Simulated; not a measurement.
# V_P in AlP (F-43m), charge 0

How does the lattice of AlP (F-43m) respond to V_P at charge 0, and which states lie at the filling edge? The model is a cell of 64 host atoms with 1 P taken out.

Main program and level: unnamed code; plane-wave PAW DFT, HSE06; relaxation and single points of a defect supercell.

In doubt: the hybrid run may have settled on a false gap or state, so the values of those runs are not to be relied on; a hybrid run on one k-point, which bears on gaps, levels and energies.

### Step 1. The starting structure

The cell holds 63 atoms: 32 Al and 31 P. Cell: a = 10.940 Å, b = 10.940 Å, c = 10.940 Å, α = 90.0°, β = 90.0°, γ = 90.0°. It derives from AlP (space group F-43m). Nearest the centre at fractional (0.375, 0.375, 0.375): Al11 at 2.37 Å, Al18 at 2.37 Å, Al56 at 2.37 Å, Al33 at 2.37 Å, P45 at 3.87 Å, P52 at 3.87 Å, P30 at 3.87 Å, P6 at 3.87 Å.

The host's dielectric constants go in as inputs: 8.28 for the electrons alone, 10.40 with the ions, computed on the host (DFPT, PBEsol, on the LDA cell), and a cell off the functional's own equilibrium shifts the ionic part.

The cell's shortest repeat is 10.9 Å.

Spin is on, and the cell's moment is fixed at 1 μB.

### Step 2. Relaxing the atoms, HSE06

Each atom starts 0.05 Å or so off its site in a random direction: a symmetric start keeps its symmetry, and would miss off-centre moves and Jahn–Teller distortions. Forces are taken at the zone centre alone. The electron count is odd, so at least one spin is unpaired; this run locks the moment at 1 μB.

File q0_M1.relax_smeared/input.yaml:

```yaml
crystal:
  lattice:
    - [10.94, 0.0, 0.0]
    - [0.0, 0.0, -10.94]
    - [0.0, 10.94, 0.0]
  atoms:
    - { symbol: Al, position: [0.0, 0.0, 0.0] }
    - { symbol: Al, position: [0.0, 0.25, 0.25] }
    - { symbol: Al, position: [0.25, 0.0, 0.25] }
    - { symbol: Al, position: [0.25, 0.25, 0.0] }
    - { symbol: P, position: [0.125, 0.125, 0.375] }
    - { symbol: P, position: [0.125, 0.375, 0.125] }
    - { symbol: P, position: [0.375, 0.125, 0.125] }
    - { symbol: Al, position: [0.0, 0.0, 0.5] }
    - { symbol: Al, position: [0.0, 0.25, 0.75] }
    - { symbol: Al, position: [0.25, 0.0, 0.75] }
    - { symbol: Al, position: [0.25, 0.25, 0.5] }
    - { symbol: P, position: [0.125, 0.125, 0.875] }
    - { symbol: P, position: [0.125, 0.375, 0.625] }
    - { symbol: P, position: [0.375, 0.125, 0.625] }
    - { symbol: P, position: [0.375, 0.375, 0.875] }
    - { symbol: Al, position: [0.0, 0.5, 0.0] }
    - { symbol: Al, position: [0.0, 0.75, 0.25] }
    - { symbol: Al, position: [0.25, 0.5, 0.25] }
    - { symbol: Al, position: [0.25, 0.75, 0.0] }
    - { symbol: P, position: [0.125, 0.625, 0.375] }
    - { symbol: P, position: [0.125, 0.875, 0.125] }
    - { symbol: P, position: [0.375, 0.625, 0.125] }
    - { symbol: P, position: [0.375, 0.875, 0.375] }
    - { symbol: Al, position: [0.0, 0.5, 0.5] }
    - { symbol: Al, position: [0.0, 0.75, 0.75] }
    - { symbol: Al, position: [0.25, 0.5, 0.75] }
    - { symbol: Al, position: [0.25, 0.75, 0.5] }
    - { symbol: P, position: [0.125, 0.625, 0.875] }
    - { symbol: P, position: [0.125, 0.875, 0.625] }
    - { symbol: P, position: [0.375, 0.625, 0.625] }
    - { symbol: P, position: [0.375, 0.875, 0.875] }
    - { symbol: Al, position: [0.5, 0.0, 0.0] }
    - { symbol: Al, position: [0.5, 0.25, 0.25] }
    - { symbol: Al, position: [0.75, 0.0, 0.25] }
    - { symbol: Al, position: [0.75, 0.25, 0.0] }
    - { symbol: P, position: [0.625, 0.125, 0.375] }
    - { symbol: P, position: [0.625, 0.375, 0.125] }
    - { symbol: P, position: [0.875, 0.125, 0.125] }
    - { symbol: P, position: [0.875, 0.375, 0.375] }
    - { symbol: Al, position: [0.5, 0.0, 0.5] }
    - { symbol: Al, position: [0.5, 0.25, 0.75] }
    - { symbol: Al, position: [0.75, 0.0, 0.75] }
    - { symbol: Al, position: [0.75, 0.25, 0.5] }
    - { symbol: P, position: [0.625, 0.125, 0.875] }
    - { symbol: P, position: [0.625, 0.375, 0.625] }
    - { symbol: P, position: [0.875, 0.125, 0.625] }
    - { symbol: P, position: [0.875, 0.375, 0.875] }
    - { symbol: Al, position: [0.5, 0.5, 0.0] }
    - { symbol: Al, position: [0.5, 0.75, 0.25] }
    - { symbol: Al, position: [0.75, 0.5, 0.25] }
    - { symbol: Al, position: [0.75, 0.75, 0.0] }
    - { symbol: P, position: [0.625, 0.625, 0.375] }
    - { symbol: P, position: [0.625, 0.875, 0.125] }
    - { symbol: P, position: [0.875, 0.625, 0.125] }
    - { symbol: P, position: [0.875, 0.875, 0.375] }
    - { symbol: Al, position: [0.5, 0.5, 0.5] }
    - { symbol: Al, position: [0.5, 0.75, 0.75] }
    - { symbol: Al, position: [0.75, 0.5, 0.75] }
    - { symbol: Al, position: [0.75, 0.75, 0.5] }
    - { symbol: P, position: [0.625, 0.625, 0.875] }
    - { symbol: P, position: [0.625, 0.875, 0.625] }
    - { symbol: P, position: [0.875, 0.625, 0.625] }
    - { symbol: P, position: [0.875, 0.875, 0.875] }
  host:
    repeats: [2, 2, 2]
    atoms:
      - { symbol: Al, position: [0.0, 0.0, 0.0] }
      - { symbol: Al, position: [0.0, 0.5, 0.5] }
      # ... 6 more atoms of the perfect host
basis:
  ecutwfc: 420
  xc_grid: 2
hamiltonian:
  xc: hse06
kpoints:
  mp_grid: { grid: [1, 1, 1] }
magnetization:
  spin_polarized: true
  initial_magnetization: 1
  spin_locking: { lock_magnetization: hard }
scf:
  occupations: { method: fermi_dirac, width: 0.01 }
  max_iter: 80
output:
  forces: true
  charged_corrections:
    epsilon: 8.28
    static_epsilon: 10.4
    defect_position: [0.375, 0.375, 0.375]
relax:
  f_tol: 0.01
  max_steps: 80
  random_displacement: { amplitude: 0.05, seed: 9306 }
checkpoint:
  write: "../q0_M1.relax_smeared.run"
  compress: false
  write_wavefunctions: true
  write_every: 100000
```

The run is started by

```
$ dft run input.yaml --threads 4 --pin off --max-ram 11304MiB --backend cpu --events-out ev --progress --plain --runs-dir out
```

Numbers of over 12 decimals in the logs are rounded to 6 here.

The log of the run:

```text
[... repeated set-up lines and file paths are left out, and long positions are rounded to six places ...]
exact exchange: scf.exx.singularity resolves to wigner_seitz, which cuts the screened interaction at the faces of the exchange supercell's Wigner-Seitz cell, so that each pair interacts once, at the shortest of its separations (the periodic images that this [...]
Engine: dft, aarch64-unknown-linux-gnu
Pseudopotentials: kind: paw
Pseudopotential: Al, paw, valence charge 3, recommended cutoff 420 eV (normal), Al.paw
Pseudopotential: P, paw, valence charge 5, recommended cutoff 420 eV (normal), P.paw
Functional definition: HSE06
  parameter a = 0.25
  parameter omega = 0.11/bohr
  exchange = pbe_x - a*pbe_x_sr(omega) + a*exact_x_sr(omega)
  correlation = pbe_c
Crystal: 63 atoms, lattice volume = 1309.339 Å³
Basis set: ecut = 420 eV, 25677 PW (Γ), exchange–correlation on 150×150×150 points (8 copies of the dense FFT grid, shifted against one another)
Bands: 189, of which v1, the nominal top of the filled ones, is band 126 counted from 1 (125 counted from 0)
Symmetry: 1 space group operations
k-points: 1
Non-local potential: Al, projectors of the file, l = 0: 2, l = 1: 2, l = 2: 1
Non-local potential: P, projectors of the file, l = 0: 2, l = 1: 2, l = 2: 2
PAW form: soft (Blöchl's): semilocal exchange-correlation on the pseudo side does not see the compensation charge
PAW frozen core: Al, regenerated for the run's functional, and the local potential with it (the file was generated under x = pbe(κ = 0.804, μ = 0.219515), c = pbe(β = 0.066725))
PAW frozen core: P, regenerated for the run's functional, and the local potential with it (the file was generated under x = pbe(κ = 0.804, μ = 0.219515), c = pbe(β = 0.066725))
PAW one-centre angular grid: Al, 110 points (default); XC on 64 Gauss nodes
PAW one-centre angular grid: P, 110 points (default); XC on 64 Gauss nodes
Initial density: superposition of atomic densities (chi_scale 0.1, normalization cell)
Starting moments: Σ|m| = 1 μB on 63 of 63 sites
Initial wavefunctions: pseudopotential atomic-orbital guess
Functional: x = pbe(κ = 0.804, μ = 0.219515), c = pbe(β = 0.066725), warm-up for x = pbe(κ = 0.804, μ = 0.219515) + 0.25 (exact − pbe) at short range (hse, ω = 0.207870 Å⁻¹), c = pbe(β = 0.066725); [...]
iter 1 solved again at ethr=1.78e-2 eV; its pass at ethr=1.00e-1 eV (dr2=4.47e1 eV) is discarded
SCF iter   1: F=—  HF=-40670.596842 eV  |F-HF|=—  |Δ(HF+E_count)|=         —  Δρ=2.40e-2 (↑2.35e-2 ↓2.40e-2)  dr2=4.48e1  dr2_m=4.09e-3  M=1.000 μB ∫|m|=1.001 μB  β_m=0.30  ethr=1.78e-2  ⟨swp⟩=2.0  Hψ=2207  notcnv=0
preconditioner: auto → none  [insulator: Δε(μ)=0.068 eV  Ē_g=8.772 eV  σ=0.010 eV  W_gap=0.94  n_scr=202 (ndim 8)  ℏωp=16.3 eV  f_vac=0.000  D(μ)=6.32/eV (n_scr^D=18)]
SCF iter   2: F=—  HF=-40660.465377 eV  |F-HF|=—  |Δ(HF+E_count)|=    1.01e1  Δρ=1.43e-2 (↑1.40e-2 ↓1.43e-2)  dr2=1.19e1  dr2_m=2.45e-3  M=1.000 μB ∫|m|=1.013 μB  β_m=0.42  ethr=1.78e-2  ⟨swp⟩=3.0  Hψ=790  notcnv=0
SCF iter   3: F=—  HF=-40659.816365 eV  |F-HF|=—  |Δ(HF+E_count)|=   6.49e-1  Δρ=6.42e-3 (↑6.40e-3 ↓6.42e-3)  dr2=8.35e0  dr2_m=1.33e-3  M=1.000 μB ∫|m|=1.075 μB  β_m=0.36  ethr=4.75e-3  ⟨swp⟩=6.0  Hψ=1216  notcnv=0  defer=18
SCF iter   4: F=—  HF=-40658.644493 eV  |F-HF|=—  |Δ(HF+E_count)|=    1.17e0  Δρ=3.97e-3 (↑3.96e-3 ↓3.97e-3)  dr2=1.00e0  dr2_m=5.72e-4  M=1.000 μB ∫|m|=1.095 μB  β_m=0.44  ethr=3.33e-3  ⟨swp⟩=6.0  Hψ=1131  notcnv=0  defer=18
SCF iter   5: F=—  HF=-40658.575879 eV  |F-HF|=—  |Δ(HF+E_count)|=   6.86e-2  Δρ=1.35e-3 (↑1.32e-3 ↓1.35e-3)  dr2=3.32e-1  dr2_m=1.88e-4  M=1.000 μB ∫|m|=1.137 μB  β_m=0.36  ethr=4.00e-4  ⟨swp⟩=10.0  Hψ=1210  notcnv=0  defer=7
iter 6 solved again at ethr=9.38e-6 eV; its pass at ethr=1.32e-4 eV (dr2=2.35e-2 eV) is discarded
SCF iter   6: F=—  HF=-40658.524526 eV  |F-HF|=—  |Δ(HF+E_count)|=   5.14e-2  Δρ=4.25e-4 (↑3.81e-4 ↓4.25e-4)  dr2=2.40e-2  dr2_m=6.68e-5  M=1.000 μB ∫|m|=1.158 μB  β_m=0.39  ethr=9.38e-6  ⟨swp⟩=5.0  Hψ=1955  notcnv=0  defer=8
SCF iter   7: F=—  HF=-40658.520249 eV  |F-HF|=—  |Δ(HF+E_count)|=   4.28e-3  Δρ=1.60e-4 (↑1.60e-4 ↓1.42e-4)  dr2=1.53e-3  dr2_m=3.17e-5  M=1.000 μB ∫|m|=1.169 μB  β_m=0.44  ethr=9.38e-6  ⟨swp⟩=6.0  Hψ=1131  notcnv=0  defer=18
SCF iter   8: F=—  HF=-40658.520778 eV  |F-HF|=—  |Δ(HF+E_count)|=   5.30e-4  Δρ=1.12e-4 (↑1.12e-4 ↓9.18e-5)  dr2=1.62e-3  dr2_m=1.28e-5  M=1.000 μB ∫|m|=1.178 μB  β_m=0.44  ethr=6.11e-7  ⟨swp⟩=5.0  Hψ=986  notcnv=0  defer=18
SCF iter   9: F=—  HF=-40658.520610 eV  |F-HF|=—  |Δ(HF+E_count)|=   1.68e-4  Δρ=5.63e-5 (↑5.63e-5 ↓4.16e-5)  dr2=1.59e-4  dr2_m=5.09e-6  M=1.000 μB ∫|m|=1.182 μB  β_m=0.45  ethr=6.11e-7  ⟨swp⟩=5.5  Hψ=767  notcnv=0  defer=7
SCF iter  10: F=—  HF=-40658.520620 eV  |F-HF|=—  |Δ(HF+E_count)|=   9.90e-6  Δρ=2.06e-5 (↑2.06e-5 ↓1.48e-5)  dr2=1.14e-5  dr2_m=2.19e-6  M=1.000 μB ∫|m|=1.186 μB  β_m=0.55  ethr=6.32e-8  ⟨swp⟩=4.5  Hψ=820  notcnv=0  defer=6
SCF iter  11: F=—  HF=-40658.520636 eV  |F-HF|=—  |Δ(HF+E_count)|=   1.60e-5  Δρ=1.12e-5 (↑1.12e-5 ↓9.08e-6)  dr2=1.31e-5  dr2_m=8.06e-7  M=1.000 μB ∫|m|=1.188 μB  β_m=0.55  ethr=4.55e-9  ⟨swp⟩=5.0  Hψ=977  notcnv=0  defer=6
SCF iter  12: F=—  HF=-40658.520639 eV  |F-HF|=—  |Δ(HF+E_count)|=   2.88e-6  Δρ=7.77e-6 (↑7.77e-6 ↓5.60e-6)  dr2=6.34e-6  dr2_m=3.74e-7  M=1.000 μB ∫|m|=1.189 μB  β_m=0.49  ethr=4.55e-9  ⟨swp⟩=5.0  Hψ=749  notcnv=0  defer=6
SCF iter  13: F=—  HF=-40658.520640 eV  |F-HF|=—  |Δ(HF+E_count)|=   1.61e-6  Δρ=4.89e-6 (↑4.89e-6 ↓3.06e-6)  dr2=1.20e-6  dr2_m=1.39e-7  M=1.000 μB ∫|m|=1.190 μB  β_m=0.45  ethr=2.53e-9  ⟨swp⟩=4.5  Hψ=738  notcnv=0  defer=5
SCF iter  14: F=—  HF=-40658.520641 eV  |F-HF|=—  |Δ(HF+E_count)|=   8.96e-7  Δρ=2.81e-6 (↑2.81e-6 ↓1.56e-6)  dr2=2.59e-7  dr2_m=4.42e-8  M=1.000 μB ∫|m|=1.190 μB  β_m=0.48  ethr=4.77e-10  ⟨swp⟩=5.0  Hψ=839  notcnv=0  defer=4
SCF iter  15: F=—  HF=-40658.520642 eV  |F-HF|=—  |Δ(HF+E_count)|=   3.29e-7  Δρ=1.78e-6 (↑1.78e-6 ↓1.10e-6)  dr2=1.33e-7  dr2_m=1.73e-8  M=1.000 μB ∫|m|=1.190 μB  β_m=0.50  ethr=1.03e-10  ⟨swp⟩=5.0  Hψ=867  notcnv=0  defer=3
SCF iter  16: F=—  HF=-40658.520642 eV  |F-HF|=—  |Δ(HF+E_count)|=   1.73e-7  Δρ=1.23e-6 (↑1.23e-6 ↓7.56e-7)  dr2=1.41e-7  dr2_m=7.15e-9  M=1.000 μB ∫|m|=1.190 μB  β_m=0.41  ethr=5.28e-11  ⟨swp⟩=5.0  Hψ=841  notcnv=0  defer=2
SCF iter  17: F=-40658.520642 eV  HF=-40658.520642 eV  |F-HF|=1.18e-9  |Δ(HF+E_count)|=   4.40e-8  Δρ=7.22e-7 (↑7.22e-7 ↓5.12e-7)  dr2=2.64e-8  dr2_m=3.34e-9  M=1.000 μB ∫|m|=1.191 μB  ethr=5.28e-11  ⟨swp⟩=4.5  Hψ=806  notcnv=0  defer=2
SCF 1 converged in 17 iterations: F = -40658.520642 eV  dr2 = 2.64e-8
[...]
relax step   3: F+E_penalty+E_count = -40691.04341710 eV  Δ(F+E_penalty+E_count) = -7.133e-2 eV  max|allowed force component| = 1.197e-1 eV/Å  Δτ_max = 0.0584 Å  (13 SCF iters, dr2 threshold 6.28e-6 eV, accepted)
relax step   4: F+E_penalty+E_count = -40691.05793106 eV  Δ(F+E_penalty+E_count) = -1.451e-2 eV  max|allowed force component| = 2.620e-2 eV/Å  Δτ_max = 0.0359 Å  (10 SCF iters, dr2 threshold 1.47e-6 eV, accepted)
relax step   5: F+E_penalty+E_count = -40691.05877392 eV  Δ(F+E_penalty+E_count) = -8.429e-4 eV  max|allowed force component| = 6.506e-3 eV/Å  Δτ_max = 0.0032 Å  (10 SCF iters, accepted)
iter 1 solved again at ethr=5.48e-8 eV; its pass at ethr=1.00e-1 eV (dr2=1.37e-4 eV) is discarded
SCF iter   1: F=—  HF=-40691.058783 eV  |F-HF|=—  |Δ(HF+E_count)|=         —  Δρ=1.89e-5 (↑1.88e-5 ↓1.89e-5)  dr2=3.14e-5  dr2_m=1.57e-8  M=1.000 μB ∫|m|=1.223 μB  β_m=0.30  ethr=5.48e-8  ⟨swp⟩=13.0  Hψ=2133  notcnv=0
SCF iter   2: F=—  HF=-40691.058854 eV  |F-HF|=—  |Δ(HF+E_count)|=   7.07e-5  Δρ=1.65e-5 (↑1.64e-5 ↓1.65e-5)  dr2=2.37e-5  dr2_m=1.58e-8  M=1.000 μB ∫|m|=1.223 μB  β_m=0.34  ethr=9.23e-9  ⟨swp⟩=5.0  Hψ=952  notcnv=0
SCF iter   3: F=—  HF=-40691.058852 eV  |F-HF|=—  |Δ(HF+E_count)|=   2.49e-6  Δρ=1.05e-5 (↑1.04e-5 ↓1.05e-5)  dr2=5.46e-6  dr2_m=6.96e-9  M=1.000 μB ∫|m|=1.223 μB  β_m=0.39  ethr=9.19e-9  ⟨swp⟩=3.0  Hψ=659  notcnv=0  defer=15
SCF iter   4: F=—  HF=-40691.058851 eV  |F-HF|=—  |Δ(HF+E_count)|=   1.01e-6  Δρ=5.50e-6 (↑5.41e-6 ↓5.50e-6)  dr2=1.21e-6  dr2_m=3.36e-9  M=1.000 μB ∫|m|=1.223 μB  β_m=0.49  ethr=2.14e-9  ⟨swp⟩=4.0  Hψ=694  notcnv=0  defer=18
SCF iter   5: F=—  HF=-40691.058851 eV  |F-HF|=—  |Δ(HF+E_count)|=   9.08e-8  Δρ=1.79e-6 (↑1.78e-6 ↓1.79e-6)  dr2=2.20e-7  dr2_m=1.05e-9  M=1.000 μB ∫|m|=1.223 μB  β_m=0.50  ethr=4.76e-10  ⟨swp⟩=4.0  Hψ=777  notcnv=0  defer=18
SCF iter   6: F=-40691.058850 eV  HF=-40691.058850 eV  |F-HF|=4.16e-8  |Δ(HF+E_count)|=   2.60e-8  Δρ=6.70e-7 (↑6.70e-7 ↓6.42e-7)  dr2=5.67e-8  dr2_m=4.30e-10  M=1.000 μB ∫|m|=1.223 μB  ethr=8.51e-11  ⟨swp⟩=6.0  Hψ=782  notcnv=0
SCF 12 converged in 6 iterations: F = -40691.058850 eV  dr2 = 5.67e-8
  Residual-converged pass: ⟨swp⟩=2.5  Hψ=630  notcnv=0  max |occ|·‖R‖ = 6.1e-6 eV (tolerance 6.7e-6 eV)  dr2=6.09e-8  dr2_m=4.46e-10  dr2_onsite=1.14e-9  max |Δocc| = 2.8e-14
hybrid outer 1: dexx = +8.198e-5 eV, tail = 1.31e-7 eV
SCF iter   1: F=—  HF=-40691.058850 eV  |F-HF|=—  |Δ(HF+E_count)|=         —  Δρ=7.23e-7 (↑7.23e-7 ↓6.79e-7)  dr2=8.74e-8  dr2_m=5.21e-10  M=1.000 μB ∫|m|=1.223 μB  β_m=0.30  ethr=2.60e-10  ⟨swp⟩=14.0  Hψ=1379  notcnv=0
SCF iter   2: F=-40691.058850 eV  HF=-40691.058850 eV  |F-HF|=7.78e-9  |Δ(HF+E_count)|=   1.60e-8  Δρ=4.22e-7 (↑4.22e-7 ↓4.06e-7)  dr2=1.47e-8  dr2_m=2.82e-10  M=1.000 μB ∫|m|=1.223 μB  ethr=3.48e-11  ⟨swp⟩=4.0  Hψ=708  notcnv=0  defer=4
SCF 13 converged in 2 iterations: F = -40691.058850 eV  dr2 = 1.47e-8
  Residual-converged pass: ⟨swp⟩=3.0  Hψ=627  notcnv=0  max |occ|·‖R‖ = 3.8e-6 eV (tolerance 4.5e-6 eV)  dr2=1.55e-8  dr2_m=2.83e-10  dr2_onsite=5.46e-10  max |Δocc| = 6.7e-16
hybrid outer 2: dexx = +2.900e-9 eV, tail = 3.10e-8 eV, Δε = 3.99e-5 eV (about 5.59e-5 eV left of the loop's levels), ΔF = 1.85e-4 eV/Å (tail 4.18e-4)
the filled states extend beyond the cell (their overlap across the Brillouin zone is 0.014, against 0 in a metal and nearly 1 for localised states). With one k-point a hybrid's gap, moments and forces can then be wrong. [...]
this state was not tested for a lower state beside it, because the functional holds exact exchange (a hybrid, or Hartree-Fock), whose exchange loop this test does not read (fock_operator); [...]
relax step   6: F+E_penalty+E_count = -40691.05885034 eV  Δ(F+E_penalty+E_count) = -7.641e-5 eV  max|allowed force component| = 4.722e-3 eV/Å  Δτ_max = 0.0024 Å  (8 SCF iters, accepted)
hybrid SCF converged: 2 outer / 8 inner (+0 warm-up), last move |dexx| = 2.90e-9 eV, tail = 3.10e-8 eV
Magnetization: 1.0000 μB (126.0000 up, 125.0000 down)
Absolute magnetization: 1.2296 μB (∫|ρ↑−ρ↓|, with the PAW one-centre terms)
Spin contamination: 0.0029 ħ² per cell (⟨S²⟩ above its minimum at these occupations)
Per-site moments (μB) at R_I (Å): [(0.00324012, 0.973572), (0.0030555, 0.972239), (0.00337497, 0.972546), [... 60 left out ...]
Free energy (F): -40691.058850 eV
Harris-Foulkes:  -40691.058850 eV  (|F-HF|=7.78e-9)
Internal energy: -40691.058850 eV  (E = F + TS)
E sigma→0 (E₀):  -40691.058850 eV
Entropy (-TS):   -0.000000 eV (-0.000 meV/atom)
Fermi energy:    6.540919 (↑ 6.540994, ↓ 5.510503) eV
--- Per-component energies (eV) ---
  E_band       = -109.643597
  E_kinetic    = 2929.464693
  E_local      = -2718.688638  (includes V_loc(G=0)·N_el)
  E_nonlocal   = 1364.597517
  E_hartree    = 857.449590
  E_xc         = -2601.927237
  E_vxc        = -2299.980055  (∫ρ·V_xc dr)
  E_exx        = -369.997715  (= α·E_x^exact, valence–valence)
  E_paw        = -32846.749931  (= ΣΔE_a)
  E_vpaw       = -359.941095  (= ΣTr[D̂ρ^β])
  E_aug_tail   = 0.000030  (compensation charges beyond the density's cutoff)
  E_ewald      = -7301.426807
  E_core_change = -3.780353  (= ΣΔE_core)
  E_smearing   = -0.000000  (= −TS)
  E_closure    = -0.000001  (closes the sum)
  Σ components = -40691.058850   (vs F -40691.058850, Δ=7.28e-12)
--- Forces (eV/Å), atoms counted from 1 ---
  atom   1  Al    -0.00006538    -0.00039591     0.00033459
  atom   2  Al     0.00021195     0.00019420     0.00003698
  [... 2 atoms left out ...]
  atom   5  P     -0.00055331     0.00003741     0.00126187
  atom   6  P     -0.00089151    -0.00079911     0.00008061
  [... 4 atoms left out ...]
  atom  11  Al     0.00125215    -0.00261675    -0.00433625
  [... 1 atom left out ...]
  atom  13  P     -0.00167851     0.00146085     0.00024279
  atom  14  P      0.00058307     0.00051014     0.00128393
  [... 3 atoms left out ...]
  atom  18  Al     0.00110832     0.00322457     0.00219166
  [... 3 atoms left out ...]
  atom  22  P      0.00100243    -0.00059252    -0.00063508
  [... 7 atoms left out ...]
  atom  30  P      0.00043875     0.00038079    -0.00007348
  [... 2 atoms left out ...]
  atom  33  Al     0.00404493    -0.00472313     0.00407442
  [... 22 atoms left out ...]
  atom  56  Al    -0.00137151     0.00051312    -0.00026356
  [... 7 atoms left out ...]
  max |Σ_I F_I| component: 1.33e-4 eV/Å
--- Band table (eV) ---
  k-point 0 ↑: bands = ["-8.2840", "-7.3789", "-7.3550", "-7.3424", [... 163 left out ...] "9.8186", "9.9209", "9.9288", "9.9325"]
  k-point 0 ↓: bands = ["-8.2679", "-7.3629", "-7.3372", "-7.3341", [... 163 left out ...] "9.8526", "9.9517", "9.9520", "9.9606"]
  guard bands above this table: 18 of the run's 189 bands. The solve was not asked for them (output.publish_guard_bands: true or output.eigenvalues: true publishes all)
--- Relaxed structure (6 steps of the walk, 6 accepted, 0 SCFs on fresh bases) ---
  F+E_penalty+E_count = -40691.05885034 eV   max|allowed force component| = 4.722e-3 eV/Å
  atoms:
    - { symbol: Al, position: [0.000199, -0.000867, -0.000458] }
    - { symbol: Al, position: [-0.000784, 0.250742, 0.251128] }
    [... 2 atoms left out ...]
    - { symbol: P, position: [0.126515, 0.127127, 0.374451] }
    - { symbol: P, position: [0.126551, 0.374048, 0.127532] }
    [... 4 atoms left out ...]
    - { symbol: Al, position: [0.250197, 0.250791, 0.499527] }
    [... 1 atom left out ...]
    - { symbol: P, position: [0.126602, 0.375952, 0.623264] }
    - { symbol: P, position: [0.376156, 0.126760, 0.623676] }
    [... 3 atoms left out ...]
    - { symbol: Al, position: [0.250238, 0.499083, 0.251261] }
    [... 3 atoms left out ...]
    - { symbol: P, position: [0.376164, 0.623253, 0.127191] }
    [... 7 atoms left out ...]
    - { symbol: P, position: [0.373496, 0.623034, 0.623465] }
    [... 2 atoms left out ...]
    - { symbol: Al, position: [0.498658, 0.251843, 0.252250] }
    [... 22 atoms left out ...]
    - { symbol: Al, position: [0.499245, 0.498670, 0.499072] }
    [... 7 atoms left out ...]
```

Wall time 13 min (4 threads of Arm Neoverse V1, shared host); peak memory 2.7 GiB; 50 min of CPU time.

Relaxation path:

```tsv
step	energy less that of the first step (eV)	largest force component (eV/Å)
1	0.0000	0.9910
2	-0.8189	0.3170
3	-0.8903	0.1197
4	-0.9048	0.0262
5	-0.9056	0.0065
6	-0.9057	0.0047
```

The atoms that moved most (Å, from the sites as typed, ahead of the random displacement, the mean shift of all atoms taken out):

```tsv
atom	dx	dy	dz	length
P7	-0.013	0.022	-0.022	0.034
P36	-0.021	0.010	-0.024	0.034
P37	-0.021	0.024	-0.010	0.034
P30	-0.014	-0.022	0.022	0.034
P13	0.020	-0.024	-0.010	0.033
P20	0.020	0.010	0.024	0.033
P45	-0.020	-0.023	0.011	0.032
P52	-0.020	-0.011	0.023	0.032
```

The largest force component ends at 0.0047 eV/Å, within the tolerance of 0.01 eV/Å. The energy fell by 0.91 eV, counted from the randomly displaced start.

The atoms nearest to the centre after the run:

```tsv
atom	distance (Å)
Al33	2.334
Al56	2.350
Al18	2.353
Al11	2.359
P37	3.830
P7	3.833
P36	3.833
P52	3.836
P6	3.836
P22	3.837
P45	3.839
P20	3.839
P5	3.840
P30	3.841
P13	3.842
P14	3.844
```

[end of part 1 of 2]

[Logs are printed without paths, hosts, clocks, repeated set-up lines and the standing remarks that a program may print on its own settings, such as how far it seeks lower states.]

[Hosts, paths, dates, database ids (printed as entryN), source tags and the programs' standing remarks are cut or masked in the printed files.]

[A defect's name tells the site on which it was built; relaxed atoms can leave that site.]

[For some hosts the program warned that the k-mesh of the response run may be too coarse for force constants and the static dielectric constant; such warnings are not shown here.]
